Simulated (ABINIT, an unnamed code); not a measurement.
## K2LiGaF6 (Fm-3m): G0W0 with ABINIT, start to end

Wanted: ground state, empty states, screening and self-energy for K2LiGaF6 (Fm-3m).

Main program and level: ABINIT 10.8.3; PBEsol and many-body steps on it, plane waves.

This is a report of a sequence of runs, with most program output left out.

## Step 1: Set-up

It takes space group Fm-3m (No. 225, cubic). The conventional cell has a = 8.108 Å, b = 8.108 Å, c = 8.108 Å, α = 90.00°, β = 90.00°, γ = 90.00°. Nearest to K lie 12 F at 2.87 Å. Li has 6 F at 2.12 Å nearest. Nearest to Ga lie 6 F at 1.93 Å. Nearest to F lie 1 Ga at 1.93 Å and 1 Li at 2.12 Å and 4 K at 2.87 Å. Farther neighbours and most contacts between anions are not listed.

The cell and positions are those that the Materials Project relaxed with its own functionals (PBE, PBE+U or r2SCAN), kept fixed.

## Step 2: Ground state

This step: ABINIT 10.8.3; DFT, PBEsol, plane waves, norm-conserving pseudopotentials.

The ground-state density comes first.

The input, run.abi:

```
acell 3*1.0 Angstrom
rprim 
  -0.000000000000 4.054210000000 4.054210000000
  4.054210000000 -0.000000000000 4.054210000000
  4.054210000000 4.054210000000 -0.000000000000
ntypat 4
znucl 19 3 31 9
natom 10
typat 1 1 2 3 4 4 4 4 4 4
xred 
  0.750000000000 0.750000000000 0.750000000000
  0.250000000000 0.250000000000 0.250000000000
  0.500000000000 0.500000000000 0.500000000000
  0.000000000000 0.000000000000 0.000000000000
  0.761506000000 0.238494000000 0.238494000000
  0.238494000000 0.238494000000 0.761506000000
  0.238494000000 0.761506000000 0.761506000000
  0.238494000000 0.761506000000 0.238494000000
  0.761506000000 0.238494000000 0.761506000000
  0.761506000000 0.761506000000 0.238494000000
pp_dirpath "pseudos"
pseudos "K.upf, Li.upf, Ga.upf, F.upf"
ecut 45
ngkpt 4 4 4
nshiftk 1
shiftk 0 0 0
kptopt 1
chksymbreak 0
nband 51
occopt 1
tolvrs 1e-10
nstep 60
prtwf 0
optforces 0
optstress 0
indata_prefix "in"
outdata_prefix "out"
tmpdata_prefix "tmp"
```

On the command line:

```bash
OMP_NUM_THREADS=1 mpirun -n 4 abinit run.abi > log
```

Wall time 1.9 min (4 MPI ranks of Intel Xeon Platinum 8375C at 2.90GHz (Ice Lake), shared host); peak memory 0.71 GiB; 7.5 min of CPU time.

Numbers from this step:

```yaml
total_energy: -12601.3376 eV
gap: 6.016 eV
k_of_the_valence_top: 0, 0, 0
k_of_the_conduction_bottom: 0, 0, 0
least_direct_gap: 6.016 eV
```

The gap is direct, at Γ.

## Step 3: Bands along the symmetry lines

The cheap functional maps the bands first; the places of the edges decide which points the dearer methods must see.

run.abi, as its differences from that of step 2:

```diff
@@ -23,14 +23,40 @@
 ecut 45
-ngkpt 4 4 4
-nshiftk 1
-shiftk 0 0 0
-kptopt 1
-chksymbreak 0
-nband 51
-occopt 1
-tolvrs 1e-10
-nstep 60
+iscf -2
+irdden 1
+kptopt 0
+nkpt 26
+kpt 
+  0.00000000 0.00000000 0.00000000
+  0.12500000 0.00000000 0.12500000
+  0.25000000 0.00000000 0.25000000
+  0.37500000 0.00000000 0.37500000
+  0.50000000 0.00000000 0.50000000
+  0.53125000 0.06250000 0.53125000
+  0.56250000 0.12500000 0.56250000
+  0.59375000 0.18750000 0.59375000
+  0.62500000 0.25000000 0.62500000
+  0.37500000 0.37500000 0.75000000
+  0.28125000 0.28125000 0.56250000
+  0.18750000 0.18750000 0.37500000
+  0.09375000 0.09375000 0.18750000
+  0.00000000 0.00000000 0.00000000
+  0.12500000 0.12500000 0.12500000
+  0.25000000 0.25000000 0.25000000
+  0.37500000 0.37500000 0.37500000
+  0.50000000 0.50000000 0.50000000
+  0.50000000 0.43750000 0.56250000
+  0.50000000 0.37500000 0.62500000
+  0.50000000 0.31250000 0.68750000
+  0.50000000 0.25000000 0.75000000
+  0.50000000 0.18750000 0.68750000
+  0.50000000 0.12500000 0.62500000
+  0.50000000 0.06250000 0.56250000
+  0.50000000 0.00000000 0.50000000
+istwfk *1
+nband 49
+nbdbuf 2
+tolwfr 1e-08
+nstep 40
 prtwf 0
-optforces 0
-optstress 0
+prtvol 0
 indata_prefix "in"
```

Run time: 3 min. Hardware: 4 MPI ranks; peak memory 0.7 GiB; 12 min of CPU time.

Numbers from this step:

```yaml
gap: 6.016 eV
k_of_the_valence_top: 0, 0, 0
k_of_the_conduction_bottom: 0, 0, 0
least_direct_gap: 6.016 eV
```

The gap is 6.016 eV, as in the run before at this level.

The electronic bands at the labelled points (eV, zero at the top of the highest filled band):

```csv
point,band 39,band 40,band 41,band 42,band 43,band 44,band 45,band 46
Γ,-0.40,0.00,0.00,0.00,6.02,9.87,9.87,9.87
halfway,-0.49,-0.25,-0.25,-0.01,6.75,9.79,10.48,10.48
X,-0.57,-0.57,-0.57,-0.02,7.68,9.71,10.98,11.07
halfway,-0.55,-0.54,-0.51,-0.04,7.67,9.79,10.83,11.14
U,-0.50,-0.49,-0.40,-0.11,7.61,10.00,10.41,11.19
jump to K,-0.50,-0.49,-0.40,-0.11,7.61,10.00,10.41,11.19
halfway,-0.40,-0.20,-0.17,-0.10,6.78,9.73,10.37,10.63
Γ,-0.40,0.00,0.00,0.00,6.02,9.87,9.87,9.87
halfway,-0.41,-0.12,-0.12,-0.08,6.56,9.64,10.41,10.41
L,-0.41,-0.20,-0.20,-0.20,7.18,9.44,11.14,11.14
halfway,-0.47,-0.38,-0.21,-0.21,7.40,9.78,10.60,11.08
W,-0.58,-0.52,-0.23,-0.23,7.65,10.30,10.30,10.79
halfway,-0.57,-0.54,-0.44,-0.07,7.67,9.87,10.86,10.89
X,-0.57,-0.57,-0.57,-0.02,7.68,9.71,10.98,11.07
```

## Step 4: Empty states on the mesh, 2×2×2 mesh, 282 bands

The sums over transitions need many empty states on a uniform mesh; this step solves for them.

The input, run.abi:

```
acell 3*1.0 Angstrom
rprim 
  -0.000000000000 4.054210000000 4.054210000000
  4.054210000000 -0.000000000000 4.054210000000
  4.054210000000 4.054210000000 -0.000000000000
ntypat 4
znucl 19 3 31 9
natom 10
typat 1 1 2 3 4 4 4 4 4 4
xred 
  0.750000000000 0.750000000000 0.750000000000
  0.250000000000 0.250000000000 0.250000000000
  0.500000000000 0.500000000000 0.500000000000
  0.000000000000 0.000000000000 0.000000000000
  0.761506000000 0.238494000000 0.238494000000
  0.238494000000 0.238494000000 0.761506000000
  0.238494000000 0.761506000000 0.761506000000
  0.238494000000 0.761506000000 0.238494000000
  0.761506000000 0.238494000000 0.761506000000
  0.761506000000 0.761506000000 0.238494000000
pp_dirpath "pseudos"
pseudos "K.upf, Li.upf, Ga.upf, F.upf"
ecut 45
ngkpt 2 2 2
nshiftk 1
shiftk 0 0 0
kptopt 1
chksymbreak 0
iscf -2
irdden 1
istwfk *1
nband 282
nbdbuf 24
tolwfr 1e-09
nstep 60
prtvol 0
indata_prefix "in"
outdata_prefix "out"
tmpdata_prefix "tmp"
```

On the command line:

```bash
OMP_NUM_THREADS=1 mpirun -n 3 abinit run.abi > log
```

Elapsed: 4 min, on 3 MPI ranks; peak memory 0.5 GiB.

Numbers from this step:

```
gap                                                           : 6.016 eV
k of the valence top                                          : 0, 0, 0
k of the conduction bottom                                    : 0, 0, 0
least direct gap                                              : 6.016 eV
k points computed                                             : 3
lowest point of the top converged band, above the valence top : 76.5141 eV
```

On this mesh the gap is 6.016 eV.

## Step 5: Screening, 2×2×2 mesh, 258 bands, screening to 176.9 eV

The RPA dielectric matrix is built and inverted for each q.

This step: RPA screening on PBEsol, plane waves, norm-conserving pseudopotentials.

run.abi, as its differences from that of step 4:

```diff
@@ -28,10 +28,11 @@
 chksymbreak 0
-iscf -2
-irdden 1
 istwfk *1
-nband 282
-nbdbuf 24
-tolwfr 1e-09
-nstep 60
-prtvol 0
+occopt 1
+irdwfk 1
+optdriver 3
+nband 258
+ecuteps 6.5
+inclvkb 2
+awtr 1
+symchi 1
 indata_prefix "in"
```

On the command line:

```bash
OMP_NUM_THREADS=1 mpirun -n 4 abinit run.abi > log
```

The job ended after 2.5 min (4 MPI ranks; peak memory 3 GiB).

Numbers from this step:

* ε∞ with local fields, on this mesh, along the program's q direction: 2.103
* the same without local fields: 2.299
* plasma frequency: 29.48 eV
* plane waves in the screening matrix: 725

Local fields lower ε∞ by 9 %. On a Γ-centred mesh this coarse the value itself is usually too large, while a short band sum pulls it down.

## Step 6: Self-energy, 2×2×2 mesh, 258 bands, screening to 176.9 eV

The self-energy is evaluated for the states that the input lists, and the levels follow from it, in one-shot runs by the linearised quasiparticle equation.

This step: G0W0 on PBEsol, plane waves, norm-conserving pseudopotentials.

run.abi, as its differences from that of step 5:

```diff
@@ -31,8 +31,15 @@
 irdwfk 1
-optdriver 3
+optdriver 4
 nband 258
+gwcalctyp 0
+ecutsigx 45
+symsigma 1
+nkptgw 1
+kptgw 
+  0.0000000000 0.0000000000 0.0000000000
+bdgw 
+  40 46
 ecuteps 6.5
-inclvkb 2
-awtr 1
-symchi 1
+irdscr 1
+ppmodel 1
 indata_prefix "in"
```

Wall time 38 s (4 MPI ranks); peak memory 2.5 GiB.

This step gave:

* G0W0 gap on the points computed: 9.935 eV
* starting gap on the mesh: 6.016 eV
* k of the valence top: 0, 0, 0
* k of the conduction bottom: 0, 0, 0
* Z at the valence top: 0.814
* Z at the conduction bottom: 0.88
* least direct G0W0 gap on the computed points: 9.935 eV

The gap on the mesh goes from 6.02 eV to 9.94 eV, a correction of +3.92 eV.

Limits: finite bands, cutoff and mesh; no spin-orbit coupling; coarse k mesh. v1 is the top filled band, c1 the lowest empty one. Levels before and after the correction, in eV, zero at the valence-band top of each column:

```csv
,conduction bottom,valence top
Kohn-Sham,6.02,0.00
G0W0,9.94,0.00
```

```csv
,level,energy (eV)
Kohn-Sham,Γ v3-v1,0.000
Kohn-Sham,Γ c1,6.016
Kohn-Sham,Γ c2-c4,9.872
G0W0,Γ v3-v1,0.000
G0W0,Γ c1,9.935
G0W0,Γ c2-c4,14.032
```

## Step 7: Where the time went

Times are wall times on the hardware named with each run, good to a factor of about two.

```csv
step,time,share,memory (GiB)
ground state,1.9 min,16 %,0.71
bands along the symmetry lines,3 min,25 %,0.7
empty states on the mesh,4 min,33 %,0.5
screening,2.5 min,21 %,3.0
self-energy,38 s,5 %,2.5
```

## Step 8: What came out

```
PBEsol gap           : 6.02 eV, direct
G0W0 gap on the mesh : 9.94 eV
GW settings          : 2×2×2 mesh, 258 bands, screening to 176.9 eV, Godby-Needs plasmon pole
known limits         : not at the basis limit; no spin-orbit coupling; coarse k mesh
```

G0W0 moves the gap on the mesh from 6.02 eV to 9.94 eV (+3.92 eV), with Z of 0.81 and 0.88 at the edges. Local fields lower the RPA ε∞ on this mesh from 2.30 to 2.10; a Γ-centred mesh this coarse tends to raise both, most where the direct gap is narrow, while a short band sum lowers them. Only 1 of the mesh's irreducible points was corrected, so a valley elsewhere could overtake. Bands and cutoff are finite, so the gap is not at the basis limit. The miss can reach some tenths of an eV and take either sign; the mesh is an error of its own. In the G0W0 run levels were corrected at 1 k point alone, so a gap called «on the mesh» is the least over those, and an edge elsewhere would be missed. The 2×2×2 mesh is coarse for this cell, which bears on the long-range parts of exchange and screening. The many-body steps are scalar-relativistic: spin-orbit coupling is not in them.

[Paths, hosts, dates, memory and timing lines, banners, echoed tables and standing remarks are left out of the program output.]

[Logs are printed without paths, hosts, clocks, repeated set-up lines and the standing remarks that a program may print on its own settings, such as how far it seeks lower states.]

[Runs of the session that timed out or met a known fault of the program may be left out.]

[Hosts, paths, dates, database ids (printed as entryN), source tags and the programs' standing remarks are cut or masked in the printed files.]

[G0W0 gaps are taken among the corrected bands and points alone; a level outside them can change the order at an edge.]

[Where the unnamed code stands beside ABINIT at settings called matched, ABINIT's density can come from a denser mesh and the files from another edition; pairs whose starting gaps differed by over 0.03 eV were left out, so agreement reads better than it is.]
